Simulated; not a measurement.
**Collinear magnetic orders of Gd4Co3**

Does Gd4Co3 prefer parallel or opposed moments?

Method: PBEsol with U = 6 eV on Gd f; plane-wave spin-polarised DFT, collinear, default PAW files, self-consistent single point.

Most raw output is cut from this account.

**1. Starting point**

The cell holds 21 atoms: 12 Gd and 9 Co. Cell: a = 4.079 Å, b = 11.327 Å, c = 11.328 Å, α = 120.0°, β = 90.0°, γ = 90.0°.

**2. Run 1 (ferro +++++++++++++++++++++)**

The first start has every moment pointing the same way.

input.yaml

```yaml
crystal:
  lattice:
    - [4.0785911984, 0.0, 0.0]
    - [-0.0030484851, 11.3270230434, 0.0]
    - [-0.0042234606, -5.6632033215, 9.8110791135]
  atoms:
    - { symbol: Gd, position: [0.749172, 0.135921, 0.619873], spin: 7.0 }
    - { symbol: Gd, position: [0.74959, 0.379255, 0.51602], spin: 7.0 }
    - { symbol: Gd, position: [0.749464, 0.483124, 0.862931], spin: 7.0 }
    - { symbol: Gd, position: [0.250828, 0.864079, 0.380127], spin: 7.0 }
    - { symbol: Gd, position: [0.25041, 0.620745, 0.48398], spin: 7.0 }
    - { symbol: Gd, position: [0.250536, 0.516876, 0.137069], spin: 7.0 }
    - { symbol: Gd, position: [0.750151, 0.758901, 0.775904], spin: 7.0 }
    - { symbol: Gd, position: [0.750556, 0.223557, 0.981287], spin: 7.0 }
    - { symbol: Gd, position: [0.750828, 0.016868, 0.242963], spin: 7.0 }
    - { symbol: Gd, position: [0.249849, 0.241099, 0.224096], spin: 7.0 }
    - { symbol: Gd, position: [0.249444, 0.776443, 0.018713], spin: 7.0 }
    - { symbol: Gd, position: [0.249172, 0.983132, 0.757037], spin: 7.0 }
    - { symbol: Co, position: [0.74627, 0.436355, 0.281734], spin: 2.0 }
    - { symbol: Co, position: [0.747143, 0.718464, 0.155303], spin: 2.0 }
    - { symbol: Co, position: [0.746887, 0.848141, 0.563997], spin: 2.0 }
    - { symbol: Co, position: [0.25373, 0.563645, 0.718266], spin: 2.0 }
    - { symbol: Co, position: [0.252857, 0.281536, 0.844697], spin: 2.0 }
    - { symbol: Co, position: [0.253113, 0.151859, 0.436003], spin: 2.0 }
    - { symbol: Co, position: [0.753293, 0.667363, 0.333934], spin: 2.0 }
    - { symbol: Co, position: [0.246707, 0.332637, 0.666066], spin: 2.0 }
    - { symbol: Co, position: [0.5, 0.0, 0.0], spin: 2.0 }
magnetization:
  spin_polarized: true
kpoints:
  mp_grid: { grid: [10, 4, 4] }
hamiltonian:
  xc: pbesol
  hubbard:
    sites: [{ species: Gd, l: f, u_eff: 6.0 }]
    projectors: ortho-atomic
scf:
  occupations: { method: fermi_dirac, width: 0.1 }
  lower_state_search: "off"
checkpoint:
  write: ground.run
  compress: false
  write_wavefunctions: false
  write_every: 100000
```

The run is started by

```sh
$ dft run input.yaml --threads 32 --pin off --max-ram 92160MiB --backend cuda --events-out ev --progress --plain --runs-dir out --max-vram 78GiB
```

Run time: 30 s. Hardware: 1 × NVIDIA GB200 with 32 threads of Arm Neoverse V2, shared host; peak memory 5 GiB; 7.6 min of CPU time.

Site moment by atom:

```tsv
atom	site moment (μB)
Gd1	7.17
Gd2	7.18
Gd3	7.18
Gd4	7.17
Gd5	7.18
Gd6	7.18
Gd7	7.20
Gd8	7.20
Gd9	7.19
Gd10	7.20
Gd11	7.20
Gd12	7.19
Co13	-0.75
Co14	-0.74
Co15	-0.73
Co16	-0.75
Co17	-0.74
Co18	-0.73
Co19	-0.83
Co20	-0.83
Co21	-0.84
```

The run ends ferrimagnetic, with moments up to 7.20 μB; some typed moments turned over.

**3. Order 2, typed as ferri ++−++−−−+++−+++−−−−++**

Now an order with opposed moments, at the same cutoff and smearing.

input.yaml

```yaml
crystal:
  lattice:
    - [4.0785911984, 0.0, 0.0]
    - [-0.0030484851, 11.3270230434, 0.0]
    - [-0.0042234606, -5.6632033215, 9.8110791135]
  atoms:
    - { symbol: Gd, position: [0.749172, 0.135921, 0.619873], spin: 7.0 }
    - { symbol: Gd, position: [0.74959, 0.379255, 0.51602], spin: 7.0 }
    - { symbol: Gd, position: [0.749464, 0.483124, 0.862931], spin: -7.0 }
    - { symbol: Gd, position: [0.250828, 0.864079, 0.380127], spin: 7.0 }
    - { symbol: Gd, position: [0.25041, 0.620745, 0.48398], spin: 7.0 }
    - { symbol: Gd, position: [0.250536, 0.516876, 0.137069], spin: -7.0 }
    - { symbol: Gd, position: [0.750151, 0.758901, 0.775904], spin: -7.0 }
    - { symbol: Gd, position: [0.750556, 0.223557, 0.981287], spin: -7.0 }
    - { symbol: Gd, position: [0.750828, 0.016868, 0.242963], spin: 7.0 }
    - { symbol: Gd, position: [0.249849, 0.241099, 0.224096], spin: 7.0 }
    - { symbol: Gd, position: [0.249444, 0.776443, 0.018713], spin: 7.0 }
    - { symbol: Gd, position: [0.249172, 0.983132, 0.757037], spin: -7.0 }
    - { symbol: Co, position: [0.74627, 0.436355, 0.281734], spin: 2.0 }
    - { symbol: Co, position: [0.747143, 0.718464, 0.155303], spin: 2.0 }
    - { symbol: Co, position: [0.746887, 0.848141, 0.563997], spin: 2.0 }
    - { symbol: Co, position: [0.25373, 0.563645, 0.718266], spin: -2.0 }
    - { symbol: Co, position: [0.252857, 0.281536, 0.844697], spin: -2.0 }
    - { symbol: Co, position: [0.253113, 0.151859, 0.436003], spin: -2.0 }
    - { symbol: Co, position: [0.753293, 0.667363, 0.333934], spin: -2.0 }
    - { symbol: Co, position: [0.246707, 0.332637, 0.666066], spin: 2.0 }
    - { symbol: Co, position: [0.5, 0.0, 0.0], spin: 2.0 }
magnetization:
  spin_polarized: true
kpoints:
  mp_grid: { grid: [10, 4, 4] }
hamiltonian:
  xc: pbesol
  hubbard:
    sites: [{ species: Gd, l: f, u_eff: 6.0 }]
    projectors: ortho-atomic
scf:
  occupations: { method: fermi_dirac, width: 0.1 }
  lower_state_search: "off"
checkpoint:
  write: ground.run
  compress: false
  write_wavefunctions: false
  write_every: 100000
```

It took 73 s on 1 × NVIDIA GB200 with 32 threads; peak memory 5.3 GiB; 18 min of CPU time.

Site moment by atom:

```tsv
atom	site moment (μB)
Gd1	7.09
Gd2	7.12
Gd3	-7.07
Gd4	7.12
Gd5	7.09
Gd6	-7.05
Gd7	-7.09
Gd8	-7.11
Gd9	7.15
Gd10	7.14
Gd11	7.11
Gd12	-7.10
Co13	-0.46
Co14	-0.35
Co15	-0.03
Co16	0.04
Co17	0.53
Co18	-0.69
Co19	-0.38
Co20	-0.14
Co21	0.06
```

The run ends ferrimagnetic, with moments up to 7.15 μB; some typed moments turned over, 20.5 meV an atom above the first run in free energy.

**4. Run 3 (ferri ++−+−−−+−++−++−−−−−−−)**

The density is converged from the given moments; the state reached depends on that start.

Edit input.yaml of step 3 so:

```diff
@@ -10,7 +10,7 @@
     - { symbol: Gd, position: [0.250828, 0.864079, 0.380127], spin: 7.0 }
-    - { symbol: Gd, position: [0.25041, 0.620745, 0.48398], spin: 7.0 }
+    - { symbol: Gd, position: [0.25041, 0.620745, 0.48398], spin: -7.0 }
     - { symbol: Gd, position: [0.250536, 0.516876, 0.137069], spin: -7.0 }
     - { symbol: Gd, position: [0.750151, 0.758901, 0.775904], spin: -7.0 }
-    - { symbol: Gd, position: [0.750556, 0.223557, 0.981287], spin: -7.0 }
-    - { symbol: Gd, position: [0.750828, 0.016868, 0.242963], spin: 7.0 }
+    - { symbol: Gd, position: [0.750556, 0.223557, 0.981287], spin: 7.0 }
+    - { symbol: Gd, position: [0.750828, 0.016868, 0.242963], spin: -7.0 }
     - { symbol: Gd, position: [0.249849, 0.241099, 0.224096], spin: 7.0 }
@@ -20,3 +20,3 @@
     - { symbol: Co, position: [0.747143, 0.718464, 0.155303], spin: 2.0 }
-    - { symbol: Co, position: [0.746887, 0.848141, 0.563997], spin: 2.0 }
+    - { symbol: Co, position: [0.746887, 0.848141, 0.563997], spin: -2.0 }
     - { symbol: Co, position: [0.25373, 0.563645, 0.718266], spin: -2.0 }
@@ -25,4 +25,4 @@
     - { symbol: Co, position: [0.753293, 0.667363, 0.333934], spin: -2.0 }
-    - { symbol: Co, position: [0.246707, 0.332637, 0.666066], spin: 2.0 }
-    - { symbol: Co, position: [0.5, 0.0, 0.0], spin: 2.0 }
+    - { symbol: Co, position: [0.246707, 0.332637, 0.666066], spin: -2.0 }
+    - { symbol: Co, position: [0.5, 0.0, 0.0], spin: -2.0 }
 magnetization:
```

Wall time 65 s (1 × NVIDIA GB200 with 32 threads); peak memory 5.2 GiB; 17 min of CPU time.

Site moment by atom:

```tsv
atom	site moment (μB)
Gd1	7.08
Gd2	7.08
Gd3	-7.07
Gd4	7.06
Gd5	-7.08
Gd6	-7.06
Gd7	-7.12
Gd8	7.10
Gd9	-7.06
Gd10	7.12
Gd11	7.07
Gd12	-7.10
Co13	-0.32
Co14	0.04
Co15	0.32
Co16	0.28
Co17	-0.09
Co18	-0.22
Co19	0.11
Co20	-0.10
Co21	-0.05
```

The run ends antiferromagnetic, with moments up to 7.12 μB; some typed moments turned over, 24.9 meV an atom above the first run in free energy.

**5. Start 4: ferri ++−−++−+++++−++++−+−−**

input.yaml

```yaml
crystal:
  lattice:
    - [4.0785911984, 0.0, 0.0]
    - [-0.0030484851, 11.3270230434, 0.0]
    - [-0.0042234606, -5.6632033215, 9.8110791135]
  atoms:
    - { symbol: Gd, position: [0.749172, 0.135921, 0.619873], spin: 7.0 }
    - { symbol: Gd, position: [0.74959, 0.379255, 0.51602], spin: 7.0 }
    - { symbol: Gd, position: [0.749464, 0.483124, 0.862931], spin: -7.0 }
    - { symbol: Gd, position: [0.250828, 0.864079, 0.380127], spin: -7.0 }
    - { symbol: Gd, position: [0.25041, 0.620745, 0.48398], spin: 7.0 }
    - { symbol: Gd, position: [0.250536, 0.516876, 0.137069], spin: 7.0 }
    - { symbol: Gd, position: [0.750151, 0.758901, 0.775904], spin: -7.0 }
    - { symbol: Gd, position: [0.750556, 0.223557, 0.981287], spin: 7.0 }
    - { symbol: Gd, position: [0.750828, 0.016868, 0.242963], spin: 7.0 }
    - { symbol: Gd, position: [0.249849, 0.241099, 0.224096], spin: 7.0 }
    - { symbol: Gd, position: [0.249444, 0.776443, 0.018713], spin: 7.0 }
    - { symbol: Gd, position: [0.249172, 0.983132, 0.757037], spin: 7.0 }
    - { symbol: Co, position: [0.74627, 0.436355, 0.281734], spin: -2.0 }
    - { symbol: Co, position: [0.747143, 0.718464, 0.155303], spin: 2.0 }
    - { symbol: Co, position: [0.746887, 0.848141, 0.563997], spin: 2.0 }
    - { symbol: Co, position: [0.25373, 0.563645, 0.718266], spin: 2.0 }
    - { symbol: Co, position: [0.252857, 0.281536, 0.844697], spin: 2.0 }
    - { symbol: Co, position: [0.253113, 0.151859, 0.436003], spin: -2.0 }
    - { symbol: Co, position: [0.753293, 0.667363, 0.333934], spin: 2.0 }
    - { symbol: Co, position: [0.246707, 0.332637, 0.666066], spin: -2.0 }
    - { symbol: Co, position: [0.5, 0.0, 0.0], spin: -2.0 }
magnetization:
  spin_polarized: true
kpoints:
  mp_grid: { grid: [10, 4, 4] }
hamiltonian:
  xc: pbesol
  hubbard:
    sites: [{ species: Gd, l: f, u_eff: 6.0 }]
    projectors: ortho-atomic
scf:
  occupations: { method: fermi_dirac, width: 0.1 }
  lower_state_search: "off"
checkpoint:
  write: ground.run
  compress: false
  write_wavefunctions: false
  write_every: 100000
```

The job ended after 47 s (1 × NVIDIA GB200 with 32 threads; peak memory 5.2 GiB).

The run ends ferrimagnetic, with moments up to 7.20 μB; some typed moments turned over, 16.4 meV an atom above the first run in free energy.

**6. Start 5: ferri +−−+−−+−+−−−−+−++−−++**

input.yaml

```yaml
crystal:
  lattice:
    - [4.0785911984, 0.0, 0.0]
    - [-0.0030484851, 11.3270230434, 0.0]
    - [-0.0042234606, -5.6632033215, 9.8110791135]
  atoms:
    - { symbol: Gd, position: [0.749172, 0.135921, 0.619873], spin: 7.0 }
    - { symbol: Gd, position: [0.74959, 0.379255, 0.51602], spin: -7.0 }
    - { symbol: Gd, position: [0.749464, 0.483124, 0.862931], spin: -7.0 }
    - { symbol: Gd, position: [0.250828, 0.864079, 0.380127], spin: 7.0 }
    - { symbol: Gd, position: [0.25041, 0.620745, 0.48398], spin: -7.0 }
    - { symbol: Gd, position: [0.250536, 0.516876, 0.137069], spin: -7.0 }
    - { symbol: Gd, position: [0.750151, 0.758901, 0.775904], spin: 7.0 }
    - { symbol: Gd, position: [0.750556, 0.223557, 0.981287], spin: -7.0 }
    - { symbol: Gd, position: [0.750828, 0.016868, 0.242963], spin: 7.0 }
    - { symbol: Gd, position: [0.249849, 0.241099, 0.224096], spin: -7.0 }
    - { symbol: Gd, position: [0.249444, 0.776443, 0.018713], spin: -7.0 }
    - { symbol: Gd, position: [0.249172, 0.983132, 0.757037], spin: -7.0 }
    - { symbol: Co, position: [0.74627, 0.436355, 0.281734], spin: -2.0 }
    - { symbol: Co, position: [0.747143, 0.718464, 0.155303], spin: 2.0 }
    - { symbol: Co, position: [0.746887, 0.848141, 0.563997], spin: -2.0 }
    - { symbol: Co, position: [0.25373, 0.563645, 0.718266], spin: 2.0 }
    - { symbol: Co, position: [0.252857, 0.281536, 0.844697], spin: 2.0 }
    - { symbol: Co, position: [0.253113, 0.151859, 0.436003], spin: -2.0 }
    - { symbol: Co, position: [0.753293, 0.667363, 0.333934], spin: -2.0 }
    - { symbol: Co, position: [0.246707, 0.332637, 0.666066], spin: 2.0 }
    - { symbol: Co, position: [0.5, 0.0, 0.0], spin: 2.0 }
magnetization:
  spin_polarized: true
kpoints:
  mp_grid: { grid: [10, 4, 4] }
hamiltonian:
  xc: pbesol
  hubbard:
    sites: [{ species: Gd, l: f, u_eff: 6.0 }]
    projectors: ortho-atomic
scf:
  occupations: { method: fermi_dirac, width: 0.1 }
  lower_state_search: "off"
checkpoint:
  write: ground.run
  compress: false
  write_wavefunctions: false
  write_every: 100000
```

It took 53 s on 1 × NVIDIA GB200 with 32 threads; peak memory 5.2 GiB.

The run ends ferrimagnetic, with moments up to 7.17 μB; some typed moments turned over, 19.0 meV an atom above the first run in free energy.

**7. Ranking**

Lowest of the starts tried; no proof of the ground state; «order kept» is no where a typed moment turned over or fell under 0.15 μB. Ranking, by row:

```tsv
typed order	final state	order kept	energy over the lowest (meV an atom)	energy (meV a magnetic atom)	largest moment (μB)	net moment (μB a cell)	atoms
ferro +++++++++++++++++++++	ferrimagnetic	no	0	0	7.2	84.68	21
ferri ++--++-+++++-++++-+--	ferrimagnetic	no	16.45	16.45	7.195	41.96	21
ferri +--+--+-+----+-++--++	ferrimagnetic	no	19.05	19.05	7.175	-27.89	21
ferri ++-++---+++-+++----++	ferrimagnetic	no	20.47	20.47	7.154	13.96	21
ferri ++-+---+-++-++-------	antiferromagnetic	no	24.9	24.9	7.12	-0.017	21
```

**8. Results**

| Quantity | Value |
| --- | --- |
| lowest state found | ferrimagnetic (typed ferro +++++++++++++++++++++) |
| largest site moment in that state | 7.20 μB |
| net moment a cell in that state | 84.7 μB |
| next state | ferrimagnetic, 16.4 meV a magnetic atom higher |

In words: Of the runs that finished, the ferrimagnetic state from the start «ferro +++++++++++++++++++++» lies lowest, with moments up to 7.20 μB, 16 meV a magnetic atom below the next, another ferrimagnetic state.

Caveats: Only free energies at a smearing of 0.1 eV are compared; with states at the Fermi level the differences shift at zero width. Only 5 distinct end states were reached, which is no proof of the ground state: further patterns and wavevectors are not in the ranking. The cell is a computed entry of a database, at its computed volume; whether it is the phase that this substance takes at low temperature was not checked, so the results belong to this structure alone. The program's own search for lower states was off in the run that this rests on. The 4f shell is half filled, so it carries no orbital moment to first order.

[Logs and program files are shortened in this print: banners, set-up blocks, solver, clock and traceback lines can be left out without a mark of their own.]

[Logs are printed without paths, hosts, clocks, repeated set-up lines and the standing remarks that a program may print on its own settings, such as how far it seeks lower states.]

[Hosts, paths, dates, database ids (printed as entryN), source tags and the programs' standing remarks are cut or masked in the printed files.]

[Where a cell is said to come from a database of computed structures, the database is the Materials Project.]
